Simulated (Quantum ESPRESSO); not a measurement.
# Be2C (Fm-3m): a volume series of phonon spectra, part 5 of 10

Wanted: mode Grüneisen parameters of Be2C and a free-energy fit over volumes.

Measurements to reproduce:
- heat capacity C_P per formula unit 43.3 J/mol/K near room temperature (given in “High-Throughput Prediction of Finite-Temperature Properties using the Quasi-Harmonic Approximation”, 2016, arXiv:1603.06924)

Quantum ESPRESSO 7.5; DFT PBE+D3(BJ), scalar-relativistic, plane waves, GBRV ultrasoft pseudopotentials.

So far. Step 4 (Self-consistent run): On a basis chosen for the relaxed cell the pressure is -0.049 GPa, small enough for phonons. Step 6 (Born charges and dielectric tensor): The Born charges sum to zero within 0.020 e; the rest is removed before use. Acoustic frequencies in this log differ from zero by the error of the sum rule, which ph.x does not impose.

The database entry behind the starting cell differs from later determinations by our own check (0.1 to 0.3 % short, probably kX units), so it need not match the best structure at ambient conditions.

## (7) A displaced supercell

One atom (for the harmonic constants) or a pair of atoms (for the cubic ones) is moved by a few hundredths of an ångström; the forces on all atoms give a column of force constants. The threshold is tight because the forces are small.

System of this step: Be2C. The cell holds 81 atoms: 54 Be and 27 C. Its edges and angles: a = 9.075 Å, b = 9.075 Å, c = 9.075 Å, α = 60.0°, β = 60.0°, γ = 60.0°. It derives from Be2C, repeated 3×3×3.

Input file disp-00002.in:

```
&CONTROL
  calculation = 'scf'
  prefix      = 'x'
  outdir      = './tmp'
  pseudo_dir  = './pseudo'
  tprnfor     = .true.
  disk_io     = 'none'
/
&SYSTEM
  ibrav           = 0
  nat             = 81
  ntyp            = 2
  ecutwfc         = 45.0
  ecutrho         = 270.0
  occupations     = 'fixed'
  nbnd            = 164
  vdw_corr        = 'grimme-d3'
  dftd3_version   = 4
  dftd3_threebody = .false.
/
&ELECTRONS
  conv_thr         = 1.0d-11
  mixing_beta      = 0.7
  electron_maxstep = 100
/
ATOMIC_SPECIES
 Be      9.0122  Be.upf
 C      12.0110  C.upf
CELL_PARAMETERS angstrom
     0.000000000    6.416691531    6.416691531
     6.416691531    0.000000000    6.416691531
     6.416691531    6.416691531    0.000000000
ATOMIC_POSITIONS crystal
 Be     0.083333333   0.083333333   0.083333333
 Be     0.416666667   0.083333333   0.083333333
 Be     0.750000000   0.083333333   0.083333333
 Be     0.083333333   0.416666667   0.083333333
 Be     0.416666667   0.416666667   0.083333333
 Be     0.750000000   0.416666667   0.083333333
 Be     0.083333333   0.750000000   0.083333333
 Be     0.416666667   0.750000000   0.083333333
 Be     0.750000000   0.750000000   0.083333333
 Be     0.083333333   0.083333333   0.416666667
 Be     0.416666667   0.083333333   0.416666667
 Be     0.750000000   0.083333333   0.416666667
 Be     0.083333333   0.416666667   0.416666667
 Be     0.416666667   0.416666667   0.416666667
 Be     0.750000000   0.416666667   0.416666667
 Be     0.083333333   0.750000000   0.416666667
 Be     0.416666667   0.750000000   0.416666667
 Be     0.750000000   0.750000000   0.416666667
 Be     0.083333333   0.083333333   0.750000000
 Be     0.416666667   0.083333333   0.750000000
 Be     0.750000000   0.083333333   0.750000000
 Be     0.083333333   0.416666667   0.750000000
 Be     0.416666667   0.416666667   0.750000000
 Be     0.750000000   0.416666667   0.750000000
 Be     0.083333333   0.750000000   0.750000000
 Be     0.416666667   0.750000000   0.750000000
 Be     0.750000000   0.750000000   0.750000000
 Be     0.250000000   0.250000000   0.250000000
 Be     0.583333333   0.250000000   0.250000000
 Be     0.916666667   0.250000000   0.250000000
 Be     0.250000000   0.583333333   0.250000000
 Be     0.583333333   0.583333333   0.250000000
 Be     0.916666667   0.583333333   0.250000000
 Be     0.250000000   0.916666667   0.250000000
 Be     0.583333333   0.916666667   0.250000000
 Be     0.916666667   0.916666667   0.250000000
 Be     0.250000000   0.250000000   0.583333333
 Be     0.583333333   0.250000000   0.583333333
 Be     0.916666667   0.250000000   0.583333333
 Be     0.250000000   0.583333333   0.583333333
 Be     0.583333333   0.583333333   0.583333333
 Be     0.916666667   0.583333333   0.583333333
 Be     0.250000000   0.916666667   0.583333333
 Be     0.583333333   0.916666667   0.583333333
 Be     0.916666667   0.916666667   0.583333333
 Be     0.250000000   0.250000000   0.916666667
 Be     0.583333333   0.250000000   0.916666667
 Be     0.916666667   0.250000000   0.916666667
 Be     0.250000000   0.583333333   0.916666667
 Be     0.583333333   0.583333333   0.916666667
 Be     0.916666667   0.583333333   0.916666667
 Be     0.250000000   0.916666667   0.916666667
 Be     0.583333333   0.916666667   0.916666667
 Be     0.916666667   0.916666667   0.916666667
 C      0.002203961   0.000000000   0.000000000
 C      0.333333333   0.000000000   0.000000000
 C      0.666666667   0.000000000   0.000000000
 C      0.000000000   0.333333333   0.000000000
 C      0.333333333   0.333333333   0.000000000
 C      0.666666667   0.333333333   0.000000000
 C      0.000000000   0.666666667   0.000000000
 C      0.333333333   0.666666667   0.000000000
 C      0.666666667   0.666666667   0.000000000
 C      0.000000000   0.000000000   0.333333333
 C      0.333333333   0.000000000   0.333333333
 C      0.666666667   0.000000000   0.333333333
 C      0.000000000   0.333333333   0.333333333
 C      0.333333333   0.333333333   0.333333333
 C      0.666666667   0.333333333   0.333333333
 C      0.000000000   0.666666667   0.333333333
 C      0.333333333   0.666666667   0.333333333
 C      0.666666667   0.666666667   0.333333333
 C      0.000000000   0.000000000   0.666666667
 C      0.333333333   0.000000000   0.666666667
 C      0.666666667   0.000000000   0.666666667
 C      0.000000000   0.333333333   0.666666667
 C      0.333333333   0.333333333   0.666666667
 C      0.666666667   0.333333333   0.666666667
 C      0.000000000   0.666666667   0.666666667
 C      0.333333333   0.666666667   0.666666667
 C      0.666666667   0.666666667   0.666666667
K_POINTS automatic
 3 3 3 0 0 0
```

The run is started by

```sh
$ OMP_NUM_THREADS=1 mpirun -n 2 pw.x -nk 2 -in disp-00002.in > disp-00002.out
```

What it wrote:

```text
[banner, memory and clock lines left out]
Program PWSCF v.7.5

     Message from routine setup:
     using ibrav=0 with symmetry is DISCOURAGED, use correct ibrav instead

     G-vector sticks info

     bravais-lattice index     =            0
     lattice parameter (alat)  =      17.1485  a.u.
     unit-cell volume          =    3565.8255 (a.u.)^3
     number of atoms/cell      =           81
     number of atomic types    =            2
     number of electrons       =       324.00
     number of Kohn-Sham states=          164
     kinetic-energy cutoff     =      45.0000  Ry
     charge density cutoff     =     270.0000  Ry
     scf convergence threshold =      1.0E-11
     mixing beta               =       0.7000
     number of iterations used =            8  plain     mixing
     Exchange-correlation= SLA  PW   PBE  PBE
                           (   1   4   3   4   0   0   0)

     celldm(1)=  17.148456  celldm(2)=   0.000000  celldm(3)=   0.000000
     celldm(4)=   0.000000  celldm(5)=   0.000000  celldm(6)=   0.000000

     crystal axes: (cart. coord. in units of alat)
               a(1) = (   0.000000   0.707107   0.707107 )
               a(2) = (   0.707107   0.000000   0.707107 )
               a(3) = (   0.707107   0.707107   0.000000 )

     reciprocal axes: (cart. coord. in units 2 pi/alat)
               b(1) = ( -0.707107  0.707107  0.707107 )
               b(2) = (  0.707107 -0.707107  0.707107 )
               b(3) = (  0.707107  0.707107 -0.707107 )

     PseudoPot. # 1 for Be read from file:
     ./pseudo/Be.upf
     Pseudo is Ultrasoft, Zval =  4.0
     Using radial grid of  769 points,  6 beta functions with:
                l(1) =   0
                l(2) =   0
                l(3) =   0
                l(4) =   1
                l(5) =   1
                l(6) =   2
     Q(r) pseudized with 10 coefficients,  rinner =    1.000   1.000   1.000
                                                       1.000   1.000

     PseudoPot. # 2 for C  read from file:
     ./pseudo/C.upf
     Pseudo is Ultrasoft + core correction, Zval =  4.0
     Using radial grid of  721 points,  4 beta functions with:
                l(1) =   0
                l(2) =   0
                l(3) =   1
                l(4) =   1
     Q(r) pseudized with  8 coefficients,  rinner =    1.100   1.100   1.100

     atomic species   valence    mass     pseudopotential
     Be                4.00     9.01220     Be( 1.00)
     C                 4.00    12.01100     C ( 1.00)

      4 Sym. Ops. (no inversion) found

   Cartesian axes

     site n.     atom                  positions (alat units)
         1        Be     tau(   1) = (   0.1178511   0.1178511   0.1178511  )
         2        Be     tau(   2) = (   0.1178511   0.3535534   0.3535534  )
         3        Be     tau(   3) = (   0.1178511   0.5892557   0.5892557  )
         4        Be     tau(   4) = (   0.3535534   0.1178511   0.3535534  )
         5        Be     tau(   5) = (   0.3535534   0.3535534   0.5892557  )
         6        Be     tau(   6) = (   0.3535534   0.5892557   0.8249579  )
         7        Be     tau(   7) = (   0.5892557   0.1178511   0.5892557  )
         8        Be     tau(   8) = (   0.5892557   0.3535534   0.8249579  )
         9        Be     tau(   9) = (   0.5892557   0.5892557   1.0606602  )
        10        Be     tau(  10) = (   0.3535534   0.3535534   0.1178511  )
        11        Be     tau(  11) = (   0.3535534   0.5892557   0.3535534  )
        12        Be     tau(  12) = (   0.3535534   0.8249579   0.5892557  )
        13        Be     tau(  13) = (   0.5892557   0.3535534   0.3535534  )
        14        Be     tau(  14) = (   0.5892557   0.5892557   0.5892557  )
        15        Be     tau(  15) = (   0.5892557   0.8249579   0.8249579  )
        16        Be     tau(  16) = (   0.8249579   0.3535534   0.5892557  )
[...]
47        Be     tau(  47) = (   0.8249579   1.0606602   0.5892557  )
        48        Be     tau(  48) = (   0.8249579   1.2963624   0.8249579  )
        49        Be     tau(  49) = (   1.0606602   0.8249579   0.5892557  )
        50        Be     tau(  50) = (   1.0606602   1.0606602   0.8249579  )
        51        Be     tau(  51) = (   1.0606602   1.2963624   1.0606602  )
        52        Be     tau(  52) = (   1.2963624   0.8249579   0.8249579  )
        53        Be     tau(  53) = (   1.2963624   1.0606602   1.0606602  )
        54        Be     tau(  54) = (   1.2963624   1.2963624   1.2963624  )
        55        C      tau(  55) = (   0.0000000   0.0015584   0.0015584  )
        56        C      tau(  56) = (   0.0000000   0.2357023   0.2357023  )
        57        C      tau(  57) = (   0.0000000   0.4714045   0.4714045  )
        58        C      tau(  58) = (   0.2357023   0.0000000   0.2357023  )
        59        C      tau(  59) = (   0.2357023   0.2357023   0.4714045  )
        60        C      tau(  60) = (   0.2357023   0.4714045   0.7071068  )
        61        C      tau(  61) = (   0.4714045   0.0000000   0.4714045  )
        62        C      tau(  62) = (   0.4714045   0.2357023   0.7071068  )
        63        C      tau(  63) = (   0.4714045   0.4714045   0.9428090  )
        64        C      tau(  64) = (   0.2357023   0.2357023   0.0000000  )
        65        C      tau(  65) = (   0.2357023   0.4714045   0.2357023  )
        66        C      tau(  66) = (   0.2357023   0.7071068   0.4714045  )
        67        C      tau(  67) = (   0.4714045   0.2357023   0.2357023  )
        68        C      tau(  68) = (   0.4714045   0.4714045   0.4714045  )
        69        C      tau(  69) = (   0.4714045   0.7071068   0.7071068  )
        70        C      tau(  70) = (   0.7071068   0.2357023   0.4714045  )
[...]
74        C      tau(  74) = (   0.4714045   0.7071068   0.2357023  )
        75        C      tau(  75) = (   0.4714045   0.9428090   0.4714045  )
        76        C      tau(  76) = (   0.7071068   0.4714045   0.2357023  )
        77        C      tau(  77) = (   0.7071068   0.7071068   0.4714045  )
        78        C      tau(  78) = (   0.7071068   0.9428090   0.7071068  )
        79        C      tau(  79) = (   0.9428090   0.4714045   0.4714045  )
        80        C      tau(  80) = (   0.9428090   0.7071068   0.7071068  )
        81        C      tau(  81) = (   0.9428090   0.9428090   0.9428090  )

     DFT-D3 Dispersion Correction (no 3-body):
       Reference C6 values for interpolation:

         atom   Coordination number   C6
         Be         0.000           514.97
         Be         0.981           271.69
[...]
total energy              =   -1838.83113930 Ry
     estimated scf accuracy    <       0.00012046 Ry

     iteration # 10     ecut=    45.00 Ry     beta= 0.70
     Davidson diagonalization with overlap
     ethr =  3.18E-08,  avg # of iterations =  3.0

     total energy              =   -1838.83117204 Ry
     estimated scf accuracy    <       0.00000218 Ry

     iteration # 11     ecut=    45.00 Ry     beta= 0.70
     Davidson diagonalization with overlap
     ethr =  6.72E-10,  avg # of iterations =  3.2

     total energy              =   -1838.83117268 Ry
     estimated scf accuracy    <       0.00000013 Ry

     iteration # 12     ecut=    45.00 Ry     beta= 0.70
     Davidson diagonalization with overlap
     ethr =  4.11E-11,  avg # of iterations =  4.0

     total energy              =   -1838.83117264 Ry
     estimated scf accuracy    <       0.00000030 Ry

     iteration # 13     ecut=    45.00 Ry     beta= 0.70
     Davidson diagonalization with overlap
     ethr =  4.11E-11,  avg # of iterations =  2.0

     total energy              =   -1838.83117262 Ry
     estimated scf accuracy    <       0.00000008 Ry

     iteration # 14     ecut=    45.00 Ry     beta= 0.70
     Davidson diagonalization with overlap
     ethr =  2.36E-11,  avg # of iterations =  2.0

     total energy              =   -1838.83117263 Ry
     estimated scf accuracy    <          3.2E-09 Ry

     iteration # 15     ecut=    45.00 Ry     beta= 0.70
     Davidson diagonalization with overlap
     ethr =  9.73E-13,  avg # of iterations =  4.0

     total energy              =   -1838.83117263 Ry
     estimated scf accuracy    <          1.3E-09 Ry

     iteration # 16     ecut=    45.00 Ry     beta= 0.70
     Davidson diagonalization with overlap
     ethr =  4.06E-13,  avg # of iterations =  2.0

     total energy              =   -1838.83117263 Ry
     estimated scf accuracy    <          5.3E-10 Ry

     iteration # 17     ecut=    45.00 Ry     beta= 0.70
     Davidson diagonalization with overlap
     ethr =  1.62E-13,  avg # of iterations =  2.0

     total energy              =   -1838.83117263 Ry
     estimated scf accuracy    <          6.6E-11 Ry

     iteration # 18     ecut=    45.00 Ry     beta= 0.70
     Davidson diagonalization with overlap
     ethr =  1.00E-13,  avg # of iterations =  1.0

     total energy              =   -1838.83117263 Ry
     estimated scf accuracy    <          1.7E-11 Ry

     iteration # 19     ecut=    45.00 Ry     beta= 0.70
     Davidson diagonalization with overlap
     ethr =  1.00E-13,  avg # of iterations =  1.0

     End of self-consistent calculation

          k = 0.0000 0.0000 0.0000 ( 18149 PWs)   bands (ev):

   -88.8629 -88.8558 -88.8453 -88.8381 -88.8370 -88.8364 -88.8361 -88.8360
   -88.8359 -88.8359 -88.8358 -88.8351 -88.8348 -88.8340 -88.8323 -88.8315
   -88.8303 -88.8278 -88.8274 -88.8268 -88.8265 -88.8259 -88.8258 -88.8256
   -88.8253 -88.8252 -88.8251 -88.8250 -88.8250 -88.8248 -88.8246 -88.8243
   -88.8243 -88.8236 -88.8233 -88.8227 -88.8223 -88.8200 -88.8188 -88.8180
   -88.8164 -88.8156 -88.8153 -88.8146 -88.8146 -88.8145 -88.8144 -88.8143
   -88.8140 -88.8134 -88.8123 -88.8056 -88.7939 -88.7870  -4.7850  -3.0631
    -3.0613  -3.0589  -3.0589  -3.0589  -3.0589  -3.0565  -3.0547  -2.5474
    -2.5445  -2.5435  -2.5434  -2.5424  -2.5395  -1.0985  -1.0970  -1.0957
    -1.0952  -1.0938  -1.0928  -1.0928  -1.0917  -1.0904  -1.0899  -1.0886
    -1.0868   3.0115   3.0128   3.0143   3.0151   3.0155   3.0157   3.0157
     3.0159   3.0163   3.0172   3.0186   3.0198   3.7033   3.7070   3.7096
     3.7096   3.7096   3.7096   3.7122   3.7159   4.4712   4.4719   4.4728
     4.4729   4.4734   4.4741   4.4741   4.4749   4.4755   4.4755   4.4764
     4.4770   5.7070   5.7100   5.7108   5.7108   5.7117   5.7148   6.3736
     6.3737   6.3760   6.3767   6.3776   6.3777   6.3777   6.3778   6.3787
[...]
10.4945  10.4945  13.0227  13.0240

          k = 0.2357 0.2357-0.2357 ( 18168 PWs)   bands (ev):

[...]
10.1180  10.1181  12.9409  12.9423

          k = 0.4714 0.0000-0.0000 ( 18178 PWs)   bands (ev):

[...]
9.5685   9.6616  11.8295  14.3298

          k =-0.0000-0.4714 0.4714 ( 18152 PWs)   bands (ev):

[...]
9.4235  10.1885  12.4091  13.3014

          k = 0.2357 0.2357 0.2357 ( 18168 PWs)   bands (ev):

[...]
10.1181  10.1181  12.9408  12.9417

          k = 0.0000 0.4714-0.0000 ( 18178 PWs)   bands (ev):

[...]
9.5676   9.6616  11.8296  14.3293

          k =-0.4714 0.0000-0.4714 ( 18152 PWs)   bands (ev):

[...]
9.4240  10.1885  12.4092  13.3017

          k = 0.0000 0.4714 0.4714 ( 18152 PWs)   bands (ev):

[...]
3.9267   3.9268   4.0266   4.0266   4.0267   4.0268   4.4144   4.7048
     4.7048   4.9331   5.0752   5.0753   5.1364   5.1364   5.3912   5.3912
     5.5282   5.5282   5.5282   5.5283   5.7791   5.9998   6.0000   6.1083
     6.1421   6.1421   6.1421   6.1422   6.5732   6.5749   6.5752   6.5756
     6.5863   6.5868   6.5869   6.5886   6.7735   6.7735   6.9279   6.9279
     7.1269   7.1277   7.1403   7.1408   7.4326   7.4326   7.4327   7.4327
     7.6815   7.6816   7.7261   8.1498   8.1499   8.1499   8.1499   8.2356
     8.2357   8.5510   8.5667   8.5667   8.8193   8.9322   8.9323   9.4235
     9.4235  10.1886  12.4091  13.3012

     highest occupied, lowest unoccupied level (ev):    10.4945   11.8295

!    total energy              =   -1838.83117263 Ry
     estimated scf accuracy    <          4.4E-13 Ry

     The total energy is the sum of the following terms:
     one-electron contribution =    -714.18649832 Ry
     hartree contribution      =     278.89175655 Ry
     xc contribution           =    -378.67722824 Ry
     ewald contribution        =   -1022.93195487 Ry
     DFT-D3 Dispersion         =      -1.92724776 Ry

     convergence has been achieved in  19 iterations

     Forces acting on atoms (cartesian axes, Ry/au):

     atom    1 type  1   force =     0.00052584    0.00133312    0.00133312
     atom    2 type  1   force =    -0.00000151   -0.00026692   -0.00026692
     atom    3 type  1   force =    -0.00034375    0.00115810    0.00115810
     atom    4 type  1   force =    -0.00012055   -0.00001899   -0.00014618
     atom    5 type  1   force =     0.00012008   -0.00014715   -0.00002176
     atom    6 type  1   force =     0.00000074    0.00016688    0.00016742
     atom    7 type  1   force =     0.00001080    0.00080546    0.00081924
     atom    8 type  1   force =     0.00011811   -0.00025027    0.00005138
     atom    9 type  1   force =    -0.00011658    0.00004814   -0.00024931
     atom   10 type  1   force =    -0.00012055   -0.00014618   -0.00001899
     atom   11 type  1   force =     0.00012008   -0.00002176   -0.00014715
     atom   12 type  1   force =     0.00000074    0.00016742    0.00016688
     atom   13 type  1   force =    -0.00000041   -0.00002633   -0.00002633
     atom   14 type  1   force =     0.00005748    0.00000092    0.00000092
     atom   15 type  1   force =    -0.00005685    0.00000066    0.00000066
     atom   16 type  1   force =     0.00005511   -0.00007678    0.00011209
[...]
atom   74 type  2   force =    -0.00079598   -0.00021745    0.00063490
     atom   75 type  2   force =    -0.00000064    0.00008478    0.00008539
     atom   76 type  2   force =     0.00000000   -0.00015731   -0.00015962
     atom   77 type  2   force =     0.00000000   -0.00002609    0.00010771
     atom   78 type  2   force =    -0.00000000    0.00010799   -0.00002495
     atom   79 type  2   force =     0.00006154    0.00002368    0.00002368
     atom   80 type  2   force =     0.00000040   -0.00002553   -0.00002553
     atom   81 type  2   force =    -0.00006128    0.00002367    0.00002367

     Total force =     0.017411     Total SCF correction =     0.000001
     Message from routine punch:
     Nothing written, as per user request (disk_io='none')
```

Elapsed: 20 min, on 2 MPI ranks of Arm Neoverse V2, shared host; 41 min of CPU time.

This step gave:

```yaml
gap_on_the_k_mesh: 1.335 eV
```

Force (size) by element, in eV/Å:

```
element  atoms   mean  spread (r.m.s.)  least  largest
     Be     54  0.009            0.013  0.000    0.050
      C     27  0.029            0.078  0.001    0.419
```

The atoms with the largest values:

```
atom          x, y, z (Å)           force (eV/Å)
 C55     0.00, 0.01, 0.01  0.000, -0.296, -0.296
 C56     0.00, 2.14, 2.14    0.000, 0.037, 0.037
 C57     0.00, 4.28, 4.28    0.000, 0.036, 0.036
 Be1     1.07, 1.07, 1.07    0.014, 0.034, 0.034
Be52    11.76, 7.49, 7.49   -0.014, 0.034, 0.034
 Be3     1.07, 5.35, 5.35   -0.009, 0.030, 0.030
Be54  11.76, 11.76, 11.76    0.009, 0.030, 0.030
 Be7     5.35, 1.07, 5.35    0.000, 0.021, 0.021
```

(Part 5 of 10 ends here.)

[Logs are printed without paths, hosts, clocks, repeated set-up lines and the standing remarks that a program may print on its own settings, such as how far it seeks lower states.]

[Hosts, paths, dates, database ids (printed as entryN), source tags and the programs' standing remarks are cut or masked in the printed files.]

[A step with changed settings may run another functional than the one named; its input shows which.]

[Of the runs on displaced cells, only some may be shown.]
